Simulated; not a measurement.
## Optical spectrum of NiHS2 (model structure), level by level

How far do the settings move the optical read-outs of NiHS2 (model structure)? The cell was made here by substitution or stacking, whether or not such a phase is known.

Method: DFT, PBE+U, plane-wave PAW, default files, scalar-relativistic, independent-particle optical response without local fields.

## Step 1: Set-up

The cell holds 4 atoms: 1 Ni, 2 S and 1 H. Cell: a = 3.707 Å, b = 3.707 Å, c = 31.244 Å, α = 90.0°, β = 90.0°, γ = 60.0°. All O replaced by S in a single layer of NiHO2. Vacuum lies along c. The height across the vacuum is the one that the program set for its solve, not the one typed.

## Step 2: Relaxation

Spectra hang on bond lengths, so the cell is first brought to its minimum.

This step: DFT, PBE+U, plane-wave PAW, default files, scalar-relativistic, relaxation.

File input.yaml:

```yaml
crystal:
  lattice:
    - [3.70711275, 0.0, 0.0]
    - [1.85355638, 3.21045382, 0.0]
    - [0.0, 0.0, 18.99039193]
  atoms:
    - { symbol: Ni, position: [0.66666667, 0.66666667, 0.46700323], spin: 1.0 }
    - { symbol: S, position: [0.0, 0.0, 0.4020073] }
    - { symbol: S, position: [0.33333333, 0.33333333, 0.53354898] }
    - { symbol: H, position: [0.33333333, 0.33333333, 0.5979927] }
  periodic: [true, true, false]
magnetization:
  spin_polarized: true
kpoints:
  mp_grid: { grid: [8, 8, 1] }
scf:
  occupations: { method: fermi_dirac, width: 0.05 }
hamiltonian:
  xc: pbe
  pseudopotentials: { kind: paw }
  hubbard: [{ species: Ni, l: d, u_eff: 6.2 }]
output:
  forces: true
  stress: true
relax:
  f_tol: 0.02
  max_steps: 50
  cell: {}
```

The run is started by

```sh
$ dft run input.yaml --threads 4 --pin off --max-ram 8192MiB --backend cpu --events-out ev --progress --plain --runs-dir out
```

Numbers of over 12 decimals in the logs are rounded to 6 here.

Log:

```text
[...]
cell:  # Å, volume = 337.5495 Å³
    - [3.532013, -2.750400549896458e-9, 0]
    - [1.766007, 3.058813, 0]
    - [0, 0, 31.243679]
  atoms:
    - { symbol: Ni, position: [0.666667, 0.666667, 0.284208] }
    - { symbol: S, position: [1.27213055594283e-17, 4.625929272718072e-17, 0.243261] }
    - { symbol: S, position: [0.333333, 0.333333, 0.322402] }
    - { symbol: H, position: [0.333333, 0.333333, 0.366097] }
[key lines of the parts left out:]
SCF converged after 10 iterations
Magnetization: 1.0001 μB (16.0000 up, 15.0000 down)
Free energy (F): -7657.604739 eV
Fermi energy:    -5.104442 eV
P = ½ c Tr σ = -0.0042 N/m
```

Wall time 61 s (4 threads of Intel Xeon Platinum 8259CL at 2.50GHz (Skylake/Cascade Lake), shared host); peak memory 0.81 GiB.

With the open boundary the program solves in a cell lengthened to 31.2 Å along the normal; volumes below are of that cell.

Relaxation path:

| step | energy less that of the first step (eV) | largest force component (eV/Å) | volume (Å³) |
| --- | --- | --- | --- |
| 1 | 0.0000 | 5.1580 | 371.85 |
| 2 | -0.3009 | 2.2118 | 359.64 |
| 3 | -0.4138 | 0.4021 | 339.97 |
| 4 | -0.4175 | 0.0916 | 336.46 |
| 5 | -0.4179 | 0.0767 | 336.88 |
| 6 | -0.4183 | 0.0304 | 337.19 |
| 7 | -0.4183 | 0.0003 | 337.55 |
| 8* | -0.4162 | 0.0012 | 337.55 |
| 8* | -0.4162 | 0.0012 | 337.55 |

Relaxation steps marked * repeat the geometry before them on a plane-wave basis chosen anew for their cell, so energy and pressure can jump there.

The run keeps the 6 symmetry operations that it works with, so distortions that break them were not tested.

| cell as run | before | after | change |
| --- | --- | --- | --- |
| a (Å) | 3.707 | 3.532 | -4.7 % |
| b (Å) | 3.707 | 3.532 | -4.7 % |

The atoms that moved most (Å, along periodic axes as changes of fractional coordinates times the final cell, across vacuum about the mean position):

| atom | dx | dy | dz | length |
| --- | --- | --- | --- | --- |
| H4 | 0.000 | 0.000 | 0.082 | 0.082 |
| S3 | 0.000 | 0.000 | -0.059 | 0.059 |
| S2 | 0.000 | 0.000 | -0.034 | 0.034 |
| Ni1 | 0.000 | 0.000 | 0.011 | 0.011 |

Final coordinates:

```xyz
4
Lattice="3.5320 0.0000 0.0000 1.7660 3.0588 0.0000 0.0000 0.0000 31.2437" Properties=species:S:1:pos:R:3
Ni    3.5320    2.0392    8.8797
S     0.0000    0.0000    7.6004
S     1.7660    1.0196   10.0730
H     1.7660    1.0196   11.4382
```

The relaxation ends with a largest force component of 0.0012 eV/Å.

## Step 3: Spectrum

The spectrum is a sum over vertical transitions between filled and empty bands at the fixed density, so many empty bands are needed.

This step: DFT, PBE+U, plane-wave PAW, default files, scalar-relativistic, independent-particle optical response without local fields.

File input.yaml:

```yaml
crystal:
  lattice:
    - [3.5320134934, -2.8e-09, 0.0]
    - [1.7660067491, 3.0588134104, 0.0]
    - [0.0, 0.0, 31.2436791171]
  atoms:
    - { symbol: Ni, position: [0.6666666667, 0.6666666667, 0.2842077468], spin: 1.0 }
    - { symbol: S, position: [0.0, 0.0, 0.2432605692] }
    - { symbol: S, position: [0.3333333333, 0.3333333333, 0.3224016119] }
    - { symbol: H, position: [0.3333333333, 0.3333333333, 0.3660966809] }
  periodic: [true, true, false]
magnetization:
  spin_polarized: true
kpoints:
  mp_grid: { grid: [11, 11, 1] }
scf:
  occupations: { method: fermi_dirac, width: 0.1 }
hamiltonian:
  xc: pbe
  pseudopotentials: { kind: paw }
  hubbard: [{ species: Ni, l: d, u_eff: 6.2 }]
output:
  optics:
    e_range: [0, 10]
    de: 0.05
    sigma: 0.1
    drude_damping: 0.03
    nscf_kmesh: { grid: [21, 21, 1] }
    bands: { spectra_wanted_up_to: 10 }
```

Log:

```text
[...]
Crystal: 4 atoms, lattice volume = 337.550 Å³
Basis set: ecut = 420 eV, 6579 PW (Γ)
Bands: 20, of which v1, the nominal top of the filled ones, is band 16 counted from 1 (15 counted from 0)
[...]
k-points: 16 of 121 (time reversal used)
[...]
SCF 1 converged in 34 iterations: F = -7657.630805 eV  dr2 = 1.19e-12
[...]
SCF converged after 34 iterations
Magnetization: 1.0047 μB (16.0024 up, 14.9976 down)
[...]
Free energy (F): -7657.630805 eV
[...]
Fermi energy:    -5.131531 eV
[...]
(head of the table of spectra)
# intraband_term = drude
# n_periodic_directions = 2
# eps1_interband_at_0(xx yy zz xy xz yz) = 16.164011 16.164011 2.268856 0.000000 0.000000 -0.000000
# eps1_interband_at_0_completed(xx yy zz) = 16.180810 16.180810 2.285231
# k_sum = mesh_cells
# eps2_relative_error = 0.0014
# drude_weight_relative_error = 0.0049
# eps1_interband_at_0_relative_error = 0.0175
# f_sum_interband_n_eff(xx yy zz) = 14.209124 14.209124 14.687099
# f_sum_interband_n_eff_momentum_only(xx yy zz) = 15.376426 15.376426 16.107258
# fermi_ev = -5.126774
# fermi_mp_grid = 21 21 1
# fermi_mp_shift = 0 0 0
# occupation_method = fermi_dirac
# smearing_width_ev = 1e-1
# drude_damping_ev = 3e-2
# drude_plasma_energy_squared_ev2(xx yy zz xy xz yz) = 1.186140 1.186140 0.000000 0.000000 0.000000 0.000000
# drude_plasma_energy_ev(xx yy zz) = 1.089100 1.089100 0.000000
# f_sum_intraband_n_eff(xx yy zz) = 0.290375 0.290375 0.000000
# f_sum_n_eff(xx yy zz) = 14.499498 14.499498 14.687099 of n_electrons = 31.000000
```

The job ended after 2.2 min (4 threads; peak memory 3.3 GiB; 8.3 min of CPU time).

Read-outs, printed or worked out from the files:

| Quantity | Value |
| --- | --- |
| magnetization | 1.005 μB |
| absolute magnetization | 1.819 μB |
| site moments | 1.319, -0.2566, 0.008748, 0.01039 μB |
| strongest absorbance peak | 9.281 eV |
| peak absorbance | 13.23 % |
| bands summed | 56 |
| spectra valid up to | 16.12 eV |
| program's estimate of the k-sum error in Im epsilon | 0.14 % |
| electrons in the f-sum | 14.50 |

The absorbance of the free sheet, E ∥ x or y has structure finer than the step of the table below, so its rows give means over 0.25 eV, whole bins alone (the curve runs from 0.3 to 10 eV). Peaks (eV: height): 0.500: 10.5, 2.850: 7.64, 4.700: 6.16, 6.700: 12.3, 7.750: 12.6, 8.600: 12.9, 9.300: 13.2.

Table of absorbance of the free sheet, E ∥ x or y by photon energy; means over each step:

| photon energy (eV) | absorbance of the free sheet, E ∥ x or y (%) |
| --- | --- |
| 0.50 | 8.96 |
| 0.75 | 4.77 |
| 1.00 | 3.68 |
| 1.25 | 3.20 |
| 1.50 | 2.72 |
| 1.75 | 1.85 |
| 2.00 | 1.12 |
| 2.25 | 1.20 |
| 2.50 | 3.14 |
| 2.75 | 5.89 |
| 3.00 | 6.05 |
| 3.25 | 5.32 |
| 3.50 | 3.93 |
| 3.75 | 2.69 |
| 4.00 | 3.05 |
| 4.25 | 3.98 |
| 4.50 | 5.55 |
| 4.75 | 5.02 |
| 5.00 | 2.88 |
| 5.25 | 2.95 |
| 5.50 | 3.00 |
| 5.75 | 3.01 |
| 6.00 | 2.85 |
| 6.25 | 3.92 |
| 6.50 | 8.01 |
| 6.75 | 10.7 |
| 7.00 | 7.90 |
| 7.25 | 8.01 |
| 7.50 | 9.46 |
| 7.75 | 12.1 |
| 8.00 | 11.3 |
| 8.25 | 11.2 |
| 8.50 | 12.3 |
| 8.75 | 11.8 |
| 9.00 | 11.2 |
| 9.25 | 12.9 |
| 9.50 | 12.2 |
| 9.75 | 11.7 |

## Step 4: Line width, 0.2 eV

The broadening is typed; it stands in for lifetimes and for the finite mesh, and it sets peak heights.

Edit input.yaml of step 3 so:

```diff
@@ -25,3 +25,3 @@
     de: 0.05
-    sigma: 0.1
+    sigma: 0.2
     drude_damping: 0.03
```

Log:

```text
[...]
Crystal: 4 atoms, lattice volume = 337.550 Å³
Basis set: ecut = 420 eV, 6579 PW (Γ)
Bands: 20, of which v1, the nominal top of the filled ones, is band 16 counted from 1 (15 counted from 0)
[...]
k-points: 16 of 121 (time reversal used)
[...]
SCF 1 converged in 34 iterations: F = -7657.630805 eV  dr2 = 1.19e-12
[...]
SCF converged after 34 iterations
Magnetization: 1.0047 μB (16.0024 up, 14.9976 down)
[...]
Free energy (F): -7657.630805 eV
[...]
Fermi energy:    -5.131531 eV
[...]
(head of the table of spectra)
# intraband_term = drude
# n_periodic_directions = 2
[...]
# eps1_interband_at_0_completed(xx yy zz) = 14.810334 14.810334 2.288407
# k_sum = mesh_cells
# eps2_relative_error = 0.0006
# drude_weight_relative_error = 0.0049
# eps1_interband_at_0_relative_error = 0.0052
# f_sum_interband_n_eff(xx yy zz) = 14.289315 14.289315 14.763418
# f_sum_interband_n_eff_momentum_only(xx yy zz) = 15.490962 15.490962 16.201735
# fermi_ev = -5.126771
# fermi_mp_grid = 21 21 1
# fermi_mp_shift = 0 0 0
# occupation_method = fermi_dirac
# smearing_width_ev = 1e-1
# drude_damping_ev = 3e-2
[...]
# drude_plasma_energy_ev(xx yy zz) = 1.089136 1.089136 0.000000
# f_sum_intraband_n_eff(xx yy zz) = 0.290394 0.290394 0.000000
# f_sum_n_eff(xx yy zz) = 14.579708 14.579708 14.763418 of n_electrons = 31.000000
```

Elapsed: 2.1 min, on 4 threads; peak memory 3.2 GiB.

Read-outs, printed or worked out from the files:

| Property | Result |
| --- | --- |
| strongest absorbance peak | 9.310 eV |
| peak absorbance | 12.76 % |
| bands summed | 58 |
| spectra valid up to | 16.37 eV |
| program's estimate of the k-sum error in Im epsilon | 0.06 % |
| electrons in the f-sum | 14.58 |

The absorbance of the free sheet has structure finer than the step of the table below, so its rows give means over 0.5 eV, whole bins alone (the curve runs from 0.3 to 10 eV). Peaks (eV: height): base run 0.50: 10.5, 2.85: 7.64, 4.70: 6.16, 6.70: 12.3, 7.75: 12.6, 8.60: 12.9, 9.30: 13.2; line width, 0.2 eV 0.50: 8.31, 2.90: 6.46, 4.55: 5.50, 6.70: 10.3, 9.30: 12.8.

The runs together. Table of absorbance of the free sheet by photon energy; means over each step:

| photon energy (eV) | base run (%) | line width, 0.2 eV (%) |
| --- | --- | --- |
| 1.0 | 3.64 | 3.95 |
| 1.5 | 2.75 | 2.71 |
| 2.0 | 1.21 | 1.34 |
| 2.5 | 3.07 | 3.22 |
| 3.0 | 6.13 | 5.91 |
| 3.5 | 4.00 | 4.02 |
| 4.0 | 2.97 | 3.14 |
| 4.5 | 5.46 | 5.14 |
| 5.0 | 3.23 | 3.41 |
| 5.5 | 2.98 | 2.98 |
| 6.0 | 2.96 | 3.13 |
| 6.5 | 8.13 | 7.80 |
| 7.0 | 8.33 | 8.56 |
| 7.5 | 9.75 | 9.75 |
| 8.0 | 11.5 | 11.5 |
| 8.5 | 12.0 | 11.9 |
| 9.0 | 11.6 | 11.7 |
| 9.5 | 12.4 | 12.3 |

## Step 5: Cutoff, 300 eV

The plane-wave cutoff bounds the basis of the wave functions.

Edit input.yaml of step 4 so:

```diff
@@ -21,2 +21,4 @@
   hubbard: [{ species: Ni, l: d, u_eff: 6.2 }]
+basis:
+  ecutwfc: 300
 output:
@@ -25,3 +27,3 @@
     de: 0.05
-    sigma: 0.2
+    sigma: 0.1
     drude_damping: 0.03
```

Log:

```text
Warning: basis.ecutwfc = 300 eV is below the records' recommended 420 eV, and the density's cutoff is lower with it unless basis.ecutrho_ratio is high enough to keep the records' density cutoff: compare with a run at a higher cutoff
[...]
Crystal: 4 atoms, lattice volume = 337.550 Å³
Basis set: ecut = 300 eV, 3869 PW (Γ)
Bands: 20, of which v1, the nominal top of the filled ones, is band 16 counted from 1 (15 counted from 0)
[...]
k-points: 16 of 121 (time reversal used)
[...]
SCF 1 converged in 34 iterations: F = -7657.313873 eV  dr2 = 1.93e-12
[...]
SCF converged after 34 iterations
Magnetization: 1.0054 μB (16.0027 up, 14.9973 down)
[...]
Free energy (F): -7657.313873 eV
[...]
Fermi energy:    -5.142973 eV
[...]
(head of the table of spectra)
# intraband_term = drude
# n_periodic_directions = 2
[...]
# eps1_interband_at_0_completed(xx yy zz) = 16.196745 16.196745 2.288909
# k_sum = mesh_cells
# eps2_relative_error = 0.0014
# drude_weight_relative_error = 0.0047
# eps1_interband_at_0_relative_error = 0.0175
# f_sum_interband_n_eff(xx yy zz) = 14.142638 14.142638 14.623851
# f_sum_interband_n_eff_momentum_only(xx yy zz) = 15.310690 15.310690 16.042776
# fermi_ev = -5.138269
# fermi_mp_grid = 21 21 1
# fermi_mp_shift = 0 0 0
# occupation_method = fermi_dirac
# smearing_width_ev = 1e-1
# drude_damping_ev = 3e-2
[...]
# drude_plasma_energy_ev(xx yy zz) = 1.089217 1.089217 0.000000
# f_sum_intraband_n_eff(xx yy zz) = 0.290437 0.290437 0.000000
# f_sum_n_eff(xx yy zz) = 14.433075 14.433075 14.623851 of n_electrons = 31.000000
```

Wall time 79 s (4 threads); peak memory 2.4 GiB.

This step gave:

```
absolute magnetization                              : 1.860 μB
site moments                                        : 1.311, -0.2525, 0.009134, 0.01037 μB
strongest absorbance peak                           : 9.300 eV
peak absorbance                                     : 13.27 %
bands summed                                        : 56
spectra valid up to                                 : 16.08 eV
program's estimate of the k-sum error in Im epsilon : 0.14 %
electrons in the f-sum                              : 14.43
```

The absorbance of the free sheet has structure finer than the step of the table below, so its rows give means over 0.5 eV, whole bins alone (the curve runs from 0.3 to 10 eV). Peaks (eV: height): base run 0.50: 10.5, 2.85: 7.64, 4.70: 6.16, 6.70: 12.3, 7.75: 12.6, 8.60: 12.9, 9.30: 13.2; cutoff, 300 eV 0.50: 10.5, 2.80: 7.61, 4.65: 6.13, 6.70: 12.3, 7.75: 12.6, 9.30: 13.3.

The runs together. Absorbance of the free sheet against photon energy; means over each step:

| photon energy (eV) | base run (%) | cutoff, 300 eV (%) |
| --- | --- | --- |
| 1.0 | 3.64 | 3.66 |
| 1.5 | 2.75 | 2.70 |
| 2.0 | 1.21 | 1.19 |
| 2.5 | 3.07 | 3.61 |
| 3.0 | 6.13 | 6.06 |
| 3.5 | 4.00 | 3.76 |
| 4.0 | 2.97 | 3.06 |
| 4.5 | 5.46 | 5.49 |
| 5.0 | 3.23 | 2.93 |
| 5.5 | 2.98 | 2.84 |
| 6.0 | 2.96 | 2.92 |
| 6.5 | 8.13 | 7.76 |
| 7.0 | 8.33 | 8.45 |
| 7.5 | 9.75 | 9.32 |
| 8.0 | 11.5 | 11.7 |
| 8.5 | 12.0 | 11.8 |
| 9.0 | 11.6 | 11.3 |
| 9.5 | 12.4 | 12.4 |

Against step 3 (now cutoff 300 eV), the absolute moment goes from 1.82 to 1.86 μB.

## Step 6: One more variant

In this try the input is made faulty on purpose, to show what that does.

Edit input.yaml of step 5 so:

```diff
@@ -17,2 +17,3 @@
   occupations: { method: fermi_dirac, width: 0.1 }
+  max_iter: 60
 hamiltonian:
@@ -21,4 +22,2 @@
   hubbard: [{ species: Ni, l: d, u_eff: 6.2 }]
-basis:
-  ecutwfc: 300
 output:
@@ -31 +30,2 @@
     bands: { spectra_wanted_up_to: 10 }
+    LOPTICS: 2000
```

Log:

```text
Error: YAML parse error: error: line 31 column 5: unknown field `LOPTICS`, expected one of e_range, de, sigma, scheme, scissors, drude_damping, nscf_kmesh, kdotp_interpolation, bands, direct_gap_floor, off_mesh_gap_check, smearing_carriers
  --> <input>:31:5
   |
29 |     nscf_kmesh: { grid: [21, 21, 1] }
30 |     bands: { spectra_wanted_up_to: 10 }
31 |     LOPTICS: 2000
   |     ^ unknown field `LOPTICS`, expected one of e_range, de, sigma, scheme, scissors, drude_damping, nscf_kmesh, kdotp_interpolation, bands, direct_gap_floor, off_mesh_gap_check, smearing_carriers
```

Run time: 0.03 s. Hardware: 4 threads; peak memory 0.032 GiB.

The run ended with an error.

The program's message: “Error: YAML parse error: error: line 31 column 5: unknown field `LOPTICS`, expected one of e_range, de, sigma, scheme, scissors, drude_damping, nscf_kmesh, kdotp_interpolation, bands, direct_gap_floor …”

The change that led to it: output.optics.LOPTICS = 2000.

The cure is to go back to the base run's input.

## Step 7: Functional r2SCAN

Against step 3, at the same geometry, the functional and the cutoff change.

One rung up from the GGA: a meta-GGA.

This step: DFT, r2SCAN+U, plane-wave PAW, default files, scalar-relativistic, independent-particle optical response without local fields.

Edit input.yaml of step 6 so:

```diff
@@ -17,5 +17,4 @@
   occupations: { method: fermi_dirac, width: 0.1 }
-  max_iter: 60
 hamiltonian:
-  xc: pbe
+  xc: r2scan
   pseudopotentials: { kind: paw }
@@ -30,2 +29 @@
     bands: { spectra_wanted_up_to: 10 }
-    LOPTICS: 2000
```

Total energies of two functionals don't compare. The cutoff isn't typed and follows the default for these files.

Log:

```text
[...]
Crystal: 4 atoms, lattice volume = 337.550 Å³
Basis set: ecut = 500 eV, 8621 PW (Γ), exchange–correlation on 108×108×960 points (64 copies of the dense FFT grid, shifted against one another)
Bands: 20, of which v1, the nominal top of the filled ones, is band 16 counted from 1 (15 counted from 0)
[...]
k-points: 16 of 121 (time reversal used)
[...]
SCF 1 converged in 29 iterations: F = -7671.556690 eV  dr2 = 2.92e-13
[...]
k-points: 21 of 121 (time reversal used)
[...]
SCF 2 converged in 4 iterations: F = -7671.556690 eV  dr2 = 1.22e-8
[...]
SCF converged after 29 iterations
Magnetization: 1.0014 μB (16.0007 up, 14.9993 down)
[...]
Free energy (F): -7671.556690 eV
[...]
Fermi energy:    -5.376396 eV
[...]
(head of the table of spectra)
# intraband_term = drude
# n_periodic_directions = 2
[...]
# eps1_interband_at_0_completed(xx yy zz) = 14.855353 14.855353 2.054347
# k_sum = mesh_cells
# eps2_relative_error = 0.0017
# drude_weight_relative_error = 0.0055
# eps1_interband_at_0_relative_error = 0.0209
# f_sum_interband_n_eff(xx yy zz) = 14.571002 14.571002 15.129305
# f_sum_interband_n_eff_momentum_only(xx yy zz) = 14.134031 14.134031 14.922880
# fermi_ev = -5.371540
# fermi_mp_grid = 21 21 1
# fermi_mp_shift = 0 0 0
# occupation_method = fermi_dirac
# smearing_width_ev = 1e-1
# drude_damping_ev = 3e-2
[...]
# drude_plasma_energy_ev(xx yy zz) = 1.117131 1.117131 0.000000
# f_sum_intraband_n_eff(xx yy zz) = 0.305514 0.305514 0.000000
# f_sum_n_eff(xx yy zz) = 14.876516 14.876516 15.129305 of n_electrons = 31.000000
```

Wall time 5.3 min (4 threads); peak memory 4 GiB.

Read-outs, printed or worked out from the files:

- magnetization: 1.001 μB
- absolute magnetization: 2.205 μB
- site moments: 1.537, -0.3895, 0.002141, 0.008888 μB
- strongest absorbance peak: 9.878 eV
- peak absorbance: 14.25 %
- bands summed: 49
- spectra valid up to: 14.52 eV
- program's estimate of the k-sum error in Im epsilon: 0.17 %
- electrons in the f-sum: 14.88

(Continued in part 2 of 2.)

[Logs are printed without paths, hosts, clocks, repeated set-up lines and the standing remarks that a program may print on its own settings, such as how far it seeks lower states.]

[Hosts, paths, dates, database ids (printed as entryN), source tags and the programs' standing remarks are cut or masked in the printed files.]
